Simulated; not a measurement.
# Where the muon stops in BaBrF

Aim: the sites at which an implanted muon comes to rest in BaBrF, and what a muon-spin experiment would see there. The muon is a hydrogen atom in the runs.

Calculated with an electronic-structure code; DFT, PBE, plane-wave PAW, PAW set soft_2, spin-polarised where the cell is neutral, scalar-relativistic.

## 1. The structure

The cell holds 19 atoms: 6 Ba, 6 Br, 6 F and 1 H. Cell: a = 6.375 Å, b = 7.441 Å, c = 10.080 Å, α = 90.0°, β = 108.4°, γ = 90.0°. It derives from BaBrF. Nearest the centre at fractional (0.001, 0.497, 0.006): H19 at 0.00 Å, Br10 at 2.48 Å, Br7 at 2.48 Å, Br9 at 2.53 Å, Br12 at 2.57 Å, Ba4 at 3.17 Å, Ba1 at 3.21 Å, Ba6 at 3.24 Å. The cell carries charge +1.

## 2. Start at (0.001, 0.497, 0.006), cell charge +1

The muon is put into a void, 2.48 Å from the nearest atom. The cell has one electron fewer, as for a bare positive muon.

File input.yaml:

```yaml
crystal:
  lattice:
    - [-4.508, 4.508, 0.0]
    - [0.0, 0.0, 7.441]
    - [9.016, 4.508, 0.0]
  atoms:
    - { symbol: Ba, position: [0.333333333, 0.8089, 0.166666667] }
    - { symbol: Ba, position: [0.0, 0.8089, 0.5] }
    - { symbol: Ba, position: [0.666666667, 0.8089, 0.833333333] }
    - { symbol: Ba, position: [0.833333333, 0.1911, 0.166666667] }
    - { symbol: Ba, position: [0.5, 0.1911, 0.5] }
    - { symbol: Ba, position: [0.166666667, 0.1911, 0.833333333] }
    - { symbol: Br, position: [0.333333333, 0.3503, 0.166666667] }
    - { symbol: Br, position: [0.0, 0.3503, 0.5] }
    - { symbol: Br, position: [0.666666667, 0.3503, 0.833333333] }
    - { symbol: Br, position: [0.833333333, 0.6497, 0.166666667] }
    - { symbol: Br, position: [0.5, 0.6497, 0.5] }
    - { symbol: Br, position: [0.166666667, 0.6497, 0.833333333] }
    - { symbol: F, position: [0.166666667, 0.0, 0.333333333] }
    - { symbol: F, position: [0.833333333, 0.0, 0.666666667] }
    - { symbol: F, position: [0.5, 0.0, 0.0] }
    - { symbol: F, position: [0.0, 0.0, 0.0] }
    - { symbol: F, position: [0.666666667, 0.0, 0.333333333] }
    - { symbol: F, position: [0.333333333, 0.0, 0.666666667] }
    - { symbol: H, position: [0.00074, 0.49731, 0.00592] }
total_charge: 1
kpoints:
  mp_grid: { grid: [2, 2, 1] }
scf:
  lower_state_search: "off"
  occupations: { method: fermi_dirac, width: 0.02 }
hamiltonian:
  xc: pbe
output:
  efg:
    contact_densities: true
    quadrupole_moments_barn: { Ba: 0.236, Br: 0.2579 }
  forces: true
# [... lines on directions and stored grids left out ...]
relax:
  f_tol: 0.03
  max_steps: 35
```

Launch:

```sh
dft run input.yaml --threads 2 --pin off --max-ram 5120MiB --backend cpu --events-out ev --progress --plain --runs-dir out
```

Numbers of over 12 decimals in the logs are rounded to 6 here.

Log:

```text
Ba: output.efg is read without spin–orbit coupling, which moves field gradients at and beside such atoms by some per cent and up to a factor of two; PAW files take it under magnetization.noncollinear and magnetization.spin_orbit
Engine: dft, aarch64-unknown-linux-gnu
Pseudopotentials: kind: paw
Pseudopotential: Ba, paw, valence charge 10, recommended cutoff 420 eV (normal), Ba.paw
Pseudopotential: Br, paw, valence charge 7, recommended cutoff 420 eV (normal), Br.paw
Pseudopotential: F, paw, valence charge 7, recommended cutoff 420 eV (normal), F.paw
Pseudopotential: H, paw, valence charge 1, recommended cutoff 420 eV (normal), H.paw
Functional definition: PBE
  parameter kappa = 0.804
  parameter beta = 0.066725
  exchange = pbe_x(kappa = kappa, mu = beta*pi^2/3)
  correlation = pbe_c(beta = beta)
Crystal: 19 atoms, lattice volume = 453.649 Å³
Basis set: ecut = 420 eV, 8861 PW (Γ), exchange–correlation on 90×100×144 points (8 copies of the dense FFT grid, shifted against one another)
Bands: 91, of which v1, the nominal top of the filled ones, is band 72 counted from 1 (71 counted from 0)
Symmetry: 1 space group operations
Space group: P1 (ITA 1), of the structure as read, at distance tolerance 7.7e-5 Å
k-points: 4
Non-local potential: Ba, projectors of the file, l = 0: 3, l = 1: 2, l = 2: 2, l = 3: 2
Non-local potential: Br, projectors of the file, l = 0: 2, l = 1: 2, l = 2: 2
Non-local potential: F, projectors of the file, l = 0: 2, l = 1: 2, l = 2: 1
Non-local potential: H, projectors of the file, l = 0: 2, l = 1: 1
PAW form: soft (Blöchl's): semilocal exchange-correlation on the pseudo side does not see the compensation charge
PAW one-centre angular grid: Ba, 194 points (default); XC on 64 Gauss nodes
PAW one-centre angular grid: Br, 110 points (default); XC on 64 Gauss nodes
PAW one-centre angular grid: F, 110 points (default); XC on 64 Gauss nodes
PAW one-centre angular grid: H, 110 points (default); XC on 64 Gauss nodes
Initial density: superposition of atomic densities (neutral atoms scaled as one to the charged cell's electrons: chi_scale 0, normalization atom), corrected by the library's trained network
Initial wavefunctions: pseudopotential atomic-orbital guess
Functional: x = pbe(κ = 0.804, μ = 0.219515), c = pbe(β = 0.066725)
SCF iter   1: F=—  HF=-57307.018451 eV  |F-HF|=—  |Δ(HF+E_count)|=         —  Δρ=2.32e-2  dr2=4.22e0  ethr=1.77e-3  ⟨swp⟩=10.8  Hψ=2055  notcnv=0  defer=18
preconditioner: auto → Resta (q_TF=auto, 2.253 Å⁻¹)  ε∞=3.5  [insulator: Δε(μ)=2.721 eV  Ē_g=12.074 eV  σ=0.020 eV  W_gap=1.00  n_scr=100 (ndim 8)  ℏωp=19.1 eV  f_vac=0.002  D(μ)=0.00/eV (n_scr^D=0)  ε∞_Penn≈3.5]
[...]
Free energy (F): -57307.393674 eV
Harris-Foulkes:  -57307.393674 eV  (|F-HF|=4.47e-8)
Internal energy: -57307.393674 eV  (E = F + TS)
E sigma→0 (E₀):  -57307.393674 eV
Fermi energy:    7.224887 eV
[...]
--- Forces (eV/Å), atoms counted from 1 ---
  atom   1  Ba    -0.00501056    -0.00075341    -0.00123565
  atom   2  Ba     0.00725673     0.00943221    -0.00957422
  atom   3  Ba    -0.01151616    -0.00684283    -0.00755154
  atom   4  Ba    -0.00966724    -0.00448152    -0.00705496
  atom   5  Ba     0.01115096     0.00871879     0.00077600
  atom   6  Ba    -0.00824812    -0.00669965     0.00038373
  atom   7  Br     0.00522478    -0.00058315    -0.00057100
  atom   8  Br    -0.00723064    -0.00240982    -0.00393712
[...]
atom  16  F      0.01016007     0.00420925    -0.00031659
  atom  17  F     -0.00743753    -0.00444895     0.00388145
  atom  18  F     -0.00189946    -0.00317798     0.00508410
  atom  19  H      0.01070608     0.01483304     0.00269062
  max |Σ_I F_I| component: 5.44e-5 eV/Å
--- PAW observables at the nuclei: V_zz in 10²¹ V/m², potentials from the cell's mean, atoms counted from 1 ---
[...]
atom  18  F  V_zz =    +0.209079   η = 0.5390   by run symmetry: allowed
            electrostatic potential = -740.012723 V   contact ρ = 3127.369567 e/Å³
  atom  19  H  V_zz =    +0.424661   η = 0.5659   by run symmetry: allowed
            electrostatic potential = -38.703654 V   contact ρ = 2.190509 e/Å³
--- Band table (eV) ---
  k-point 0: bands = [... 68 lower, 4.9694, 5.0040, 5.0090, 5.1333, 9.3743, 9.8901, 10.6762, 10.7360, ... 15 higher]
  k-point 1: bands = [... 68 lower, 4.7620, 4.9133, 4.9844, 5.0827, 9.6773, 10.5352, 10.5716, 11.4959, ... 15 higher]
  k-point 2: bands = [... 68 lower, 4.7634, 4.7851, 4.9001, 4.9025, 9.3199, 10.5963, 10.9607, 10.9816, ... 15 higher]
  k-point 3: bands = [... 68 lower, 4.7823, 4.7879, 4.8933, 4.8954, 9.3504, 10.7788, 11.2163, 11.2692, ... 15 higher]
--- Relaxed structure (12 steps of the walk, 12 accepted, 0 SCFs on fresh bases) ---
  F+E_penalty+E_count = -57307.39367369 eV   max|allowed force component| = 1.484e-2 eV/Å
  atoms:
    - { symbol: Ba, position: [0.331883, 0.824423, 0.158422] }
    - { symbol: Ba, position: [0.00115382, 0.805507, 0.498853] }
    - { symbol: Ba, position: [0.660939, 0.805424, 0.817939] }
    - { symbol: Ba, position: [0.826092, 0.175394, 0.158799] }
    - { symbol: Ba, position: [0.497354, 0.194677, 0.498856] }
    - { symbol: Ba, position: [0.157219, 0.194226, 0.817946] }
    - { symbol: Br, position: [0.301372, 0.371147, 0.157004] }
    - { symbol: Br, position: [-0.00893225, 0.352712, 0.486312] }
    - { symbol: Br, position: [0.664233, 0.352481, 0.830802] }
    - { symbol: Br, position: [0.854925, 0.628871, 0.157738] }
    - { symbol: Br, position: [0.494726, 0.646640, 0.486069] }
    - { symbol: Br, position: [0.167573, 0.647174, 0.830507] }
    - { symbol: F, position: [0.161745, 0.000659215, 0.322783] }
    - { symbol: F, position: [0.828765, 9.981049877244763e-5, 0.657816] }
    - { symbol: F, position: [0.497130, 0.00070568, -0.00491407] }
    - { symbol: F, position: [-0.00324289, -0.000943265, -0.00572986] }
    - { symbol: F, position: [0.661114, -0.00117604, 0.322094] }
    - { symbol: F, position: [0.329618, -0.000626825, 0.658939] }
    - { symbol: H, position: [0.077074, 0.499916, 0.155685] }
[key lines of the parts left out:]
SCF converged after 3 iterations
```

Elapsed: 71 s, on 2 threads of Arm Neoverse V1, shared host; peak memory 0.89 GiB; 2.3 min of CPU time.

Relaxation path:

```
step  energy less that of the first step (eV)  largest force component (eV/Å)
   1                                   0.0000                          0.8279
   2                                  -0.4342                          0.3591
   3                                  -0.5143                          0.2770
   4                                  -0.5965                          0.4591
   5                                  -0.7906                          0.6963
   6                                  -0.9786                          0.8213
   7                                  -1.2028                          0.7174
   8                                  -1.3940                          0.3993
   9                                  -1.5250                          0.2413
  10                                  -1.6058                          0.1336
  11                                  -1.6326                          0.0148
  12                                  -1.6326                          0.0148
```

The atoms that moved most (Å):

```
atom      dx      dy      dz  length
 H19   1.006   1.019   0.019   1.432
 Br7   0.057  -0.188   0.155   0.250
Br10  -0.178   0.057  -0.155   0.243
 Ba3  -0.113  -0.095  -0.026   0.150
 Ba6  -0.096  -0.112   0.023   0.149
 Ba1  -0.068  -0.044   0.116   0.141
 Ba4  -0.038  -0.068  -0.117   0.141
Br11  -0.102  -0.087  -0.023   0.136
```

Final coordinates:

```
Ba Br F H
1.0
    -4.50800    4.50800    0.00000
     0.00000    0.00000    7.44100
     9.01600    4.50800    0.00000
Ba Br F H
6 6 6 1
Direct
  0.33188 0.82442 0.15842
  0.00115 0.80551 0.49885
  0.66094 0.80542 0.81794
  0.82609 0.17539 0.15880
  0.49735 0.19468 0.49886
  0.15722 0.19423 0.81795
  0.30137 0.37115 0.15700
  0.99107 0.35271 0.48631
  0.66423 0.35248 0.83080
  0.85493 0.62887 0.15774
  0.49473 0.64664 0.48607
  0.16757 0.64717 0.83051
  0.16174 0.00066 0.32278
  0.82877 0.00010 0.65782
  0.49713 0.00071 0.99509
  0.99676 0.99906 0.99427
  0.66111 0.99882 0.32209
  0.32962 0.99937 0.65894
  0.07707 0.49992 0.15569
```

Nearest to the muon at the end: Br 1.72 Å, Br 1.72 Å, Ba 2.90 Å, Ba 2.91 Å, Br 3.66 Å, Br 3.67 Å. The second moment of the nuclear dipoles gives a zero-field width Δ of 0.288 μs⁻¹.

## 3. Start at (0.001, 0.497, 0.006), neutral cell

The muon is put into a void, 2.48 Å from the nearest atom. The cell keeps the electron, as for muonium.

Changes to input.yaml since step 2:

```diff
@@ -24,4 +24,5 @@
     - { symbol: F, position: [0.333333333, 0.0, 0.666666667] }
-    - { symbol: H, position: [0.00074, 0.49731, 0.00592] }
-total_charge: 1
+    - { symbol: H, position: [0.00074, 0.49731, 0.00592], spin: 0.8 }
+magnetization:
+  spin_polarized: true
 kpoints:
```

Log:

```text
[...]
Crystal: 19 atoms, lattice volume = 453.649 Å³
Basis set: ecut = 420 eV, 8861 PW (Γ), exchange–correlation on 90×100×144 points (8 copies of the dense FFT grid, shifted against one another)
Bands: 92, of which v1, the nominal top of the filled ones, is band 73 counted from 1 (72 counted from 0)
Symmetry: 1 space group operations
[...]
k-points: 4
[...]
Starting moments: Σ|m| = 0.8 μB on 1 of 19 sites
[...]
SCF iter   1: F=—  HF=-57339.533539 eV  |F-HF|=—  |Δ(HF+E_count)|=         —  Δρ=1.13e-1 (↑1.12e-1 ↓1.13e-1)  dr2=2.71e2  dr2_m=1.53e-1  M=0.003 μB ∫|m|=0.297 μB  β_m=0.30  ethr=3.10e-3  ⟨swp⟩=11.6  Hψ=4559  notcnv=0  defer=21
[...]
spin=Collinear: Kerker preconditioning applied to the charge; magnetization (m = ρ↑ − ρ↓) channel mixes plain (no charge-response kernel on spin).
[...]
- { symbol: Ba, position: [0.000285727, 0.810631, 0.500364] }
    - { symbol: Ba, position: [0.664968, 0.811876, 0.833468] }
    - { symbol: Ba, position: [0.837957, 0.197471, 0.166801] }
    - { symbol: Ba, position: [0.500185, 0.194447, 0.500248] }
    - { symbol: Ba, position: [0.162716, 0.196929, 0.834070] }
    - { symbol: Br, position: [0.353231, 0.357156, 0.175801] }
    - { symbol: Br, position: [0.000305581, 0.356145, 0.500485] }
    - { symbol: Br, position: [0.646411, 0.357419, 0.824712] }
    - { symbol: Br, position: [0.834654, 0.652777, 0.167812] }
    - { symbol: Br, position: [0.500279, 0.652082, 0.500428] }
    - { symbol: Br, position: [0.165707, 0.652873, 0.833206] }
    - { symbol: F, position: [0.167627, 0.0045361, 0.332857] }
    - { symbol: F, position: [0.832768, 0.00454688, 0.668064] }
    - { symbol: F, position: [0.500419, 0.00630962, 0.000432066] }
    - { symbol: F, position: [3.92994978045669e-5, 0.00421533, 0.000346876] }
    - { symbol: F, position: [0.668819, 0.00181606, 0.333516] }
    - { symbol: F, position: [0.331936, 0.00180496, 0.667299] }
    - { symbol: H, position: [-0.00314415, 0.422557, -0.0013393] }
[key lines of the parts left out:]
SCF converged after 7 iterations
Magnetization: 1.0000 μB (73.0000 up, 72.0000 down)
Free energy (F): -57299.380543 eV
Fermi energy:    7.161804 eV
```

Wall time 2.3 min (2 threads); peak memory 1.1 GiB.

The steps of the relaxation:

```
step  energy less that of the first step (eV)  largest force component (eV/Å)
   1                                   0.0000                          0.3038
   2                                   0.0806                          0.4234
   3                                  -0.0417                          0.1460
   4                                  -0.0461                          0.0962
   5                                  -0.0535                          0.0360
   6                                  -0.0557                          0.0472
   7                                  -0.0614                          0.0847
   8                                  -0.0704                          0.0261
   9                                  -0.0704                          0.0260
  10                                  -0.0690                          0.0508
  11                                  -0.0725                          0.0113
```

Relaxation steps 2, 10 were tried and not accepted.

The atoms that moved most (Å):

```
atom      dx      dy      dz  length
 H19  -0.048  -0.050  -0.556   0.561
 Br9   0.014  -0.130   0.053   0.141
 Br7  -0.007   0.131   0.051   0.141
 Ba4  -0.020   0.021   0.047   0.056
 Ba6   0.024  -0.014   0.043   0.052
 F15   0.002   0.004   0.047   0.047
 Br8   0.003   0.004   0.043   0.044
 F14   0.015   0.004   0.034   0.037
```

The relaxed structure:

```cif
data_structure
_symmetry_space_group_name_H-M 'P 1'
_symmetry_Int_Tables_number 1
_cell_length_a 6.3753
_cell_length_b 7.4410
_cell_length_c 10.0802
_cell_angle_alpha 90.000
_cell_angle_beta 108.435
_cell_angle_gamma 90.000
_cell_volume 453.65
loop_
_atom_site_label
_atom_site_type_symbol
_atom_site_fract_x
_atom_site_fract_y
_atom_site_fract_z
_atom_site_occupancy
Ba1 Ba 0.33558 0.81172 0.16735 1
Ba2 Ba 0.00029 0.81063 0.50036 1
Ba3 Ba 0.66497 0.81188 0.83347 1
Ba4 Ba 0.83796 0.19747 0.16680 1
Ba5 Ba 0.50018 0.19445 0.50025 1
Ba6 Ba 0.16272 0.19693 0.83407 1
Br7 Br 0.35323 0.35716 0.17580 1
Br8 Br 0.00031 0.35615 0.50048 1
Br9 Br 0.64641 0.35742 0.82471 1
Br10 Br 0.83465 0.65278 0.16781 1
Br11 Br 0.50028 0.65208 0.50043 1
Br12 Br 0.16571 0.65287 0.83321 1
F13 F 0.16763 0.00454 0.33286 1
F14 F 0.83277 0.00455 0.66806 1
F15 F 0.50042 0.00631 0.00043 1
F16 F 0.00004 0.00422 0.00035 1
F17 F 0.66882 0.00182 0.33352 1
F18 F 0.33194 0.00180 0.66730 1
H19 H 0.99686 0.42256 0.99866 1
```

Nearest to the muon at the end: Br 2.41 Å, Br 2.45 Å, Ba 2.79 Å, Ba 2.79 Å, Br 2.83 Å, Br 2.83 Å. The cell keeps 1.00 μB; muon coupling A_iso 3665 MHz.

## 4. Start at (0.523, 0.464, 0.181), cell charge +1

The muon is put 1.45 Å from its nearest atom, a rough guess at a bonding site. The cell has one electron fewer, as for a bare positive muon.

Changes to input.yaml since step 3:

```diff
@@ -24,5 +24,4 @@
     - { symbol: F, position: [0.333333333, 0.0, 0.666666667] }
-    - { symbol: H, position: [0.00074, 0.49731, 0.00592], spin: 0.8 }
-magnetization:
-  spin_polarized: true
+    - { symbol: H, position: [0.52346, 0.46371, 0.18112] }
+total_charge: 1
 kpoints:
@@ -39,3 +38,2 @@
   forces: true
-# [... lines on directions and stored grids left out ...]
 relax:
```

Log:

```text
[...]
Crystal: 19 atoms, lattice volume = 453.649 Å³
Basis set: ecut = 420 eV, 8861 PW (Γ), exchange–correlation on 90×100×144 points (8 copies of the dense FFT grid, shifted against one another)
Bands: 91, of which v1, the nominal top of the filled ones, is band 72 counted from 1 (71 counted from 0)
Symmetry: 1 space group operations
[...]
k-points: 4
[...]
SCF iter   1: F=—  HF=-57307.320939 eV  |F-HF|=—  |Δ(HF+E_count)|=         —  Δρ=1.60e-2  dr2=1.53e0  ethr=1.77e-3  ⟨swp⟩=12.8  Hψ=2276  notcnv=0  defer=12
[...]
SCF iter   7: F=-57306.859748 eV  HF=-57306.859756 eV  |F-HF|=8.05e-6  |Δ(HF+E_count)|=   4.66e-6  Δρ=6.76e-5  dr2=1.30e-5  ethr=1.56e-8  ⟨swp⟩=5.0  Hψ=1318  notcnv=0
SCF 1 converged in 7 iterations: F = -57306.859748 eV  dr2 = 1.30e-5
[...]
- { symbol: Ba, position: [0.327340, 0.822664, 0.167511] }
    - { symbol: Ba, position: [-0.00148127, 0.803299, 0.508052] }
    - { symbol: Ba, position: [0.658084, 0.803684, 0.826840] }
    - { symbol: Ba, position: [0.833144, 0.173531, 0.167380] }
    - { symbol: Ba, position: [0.502197, 0.192558, 0.507974] }
    - { symbol: Ba, position: [0.161855, 0.192859, 0.826843] }
    - { symbol: Br, position: [0.357129, 0.369156, 0.167915] }
    - { symbol: Br, position: [-0.0044701, 0.350657, 0.495103] }
    - { symbol: Br, position: [0.668141, 0.350537, 0.839603] }
    - { symbol: Br, position: [0.803245, 0.626974, 0.166894] }
    - { symbol: Br, position: [0.492239, 0.645646, 0.495286] }
    - { symbol: Br, position: [0.164827, 0.645555, 0.839815] }
    - { symbol: F, position: [0.162071, -0.00103727, 0.330355] }
    - { symbol: F, position: [0.830593, -0.00152815, 0.667975] }
    - { symbol: F, position: [0.497705, -0.000862459, 0.00349241] }
    - { symbol: F, position: [-0.00176329, -0.00288434, 0.00442752] }
    - { symbol: F, position: [0.662674, -0.00286877, 0.331435] }
    - { symbol: F, position: [0.329777, -0.00224326, 0.666825] }
    - { symbol: H, position: [0.580154, 0.498014, 0.167395] }
[key lines of the parts left out:]
SCF converged after 6 iterations
Free energy (F): -57307.394031 eV
Fermi energy:    7.227289 eV
```

The job ended after 47 s (2 threads; peak memory 0.89 GiB).

Step by step:

```
step  energy less that of the first step (eV)  largest force component (eV/Å)
   1                                   0.0000                          0.6843
   2                                  -0.1775                          0.5423
   3                                  -0.4012                          0.5594
   4                                  -0.4974                          0.2534
   5                                  -0.3839                          1.0718
   6                                  -0.5310                          0.0431
   7                                  -0.5087                          0.1937
   8                                  -0.5330                          0.0416
   9                                  -0.5343                          0.0150
```

Relaxation steps 5, 7 were tried and not accepted.

The atoms that moved most (Å):

```
atom      dx      dy      dz  length
 H19  -0.379   0.194   0.255   0.497
Br10   0.138  -0.135  -0.169   0.256
 Br7  -0.096   0.113   0.140   0.204
 Ba4   0.007   0.002  -0.131   0.131
 Ba1   0.035  -0.023   0.102   0.111
 Ba2   0.079   0.030  -0.042   0.094
 Ba3  -0.020  -0.068  -0.039   0.081
 Ba5   0.062   0.046   0.011   0.078
```

Nearest to the muon at the end: Br 1.72 Å, Br 1.72 Å, Ba 2.90 Å, Ba 2.90 Å, Br 3.69 Å, Br 3.69 Å. The second moment of the nuclear dipoles gives a zero-field width Δ of 0.288 μs⁻¹.

[end of part 1 of 2]

[Logs are printed without paths, hosts, clocks, repeated set-up lines and the standing remarks that a program may print on its own settings, such as how far it seeks lower states.]

[Hosts, paths, dates, database ids (printed as entryN), source tags and the programs' standing remarks are cut or masked in the printed files.]
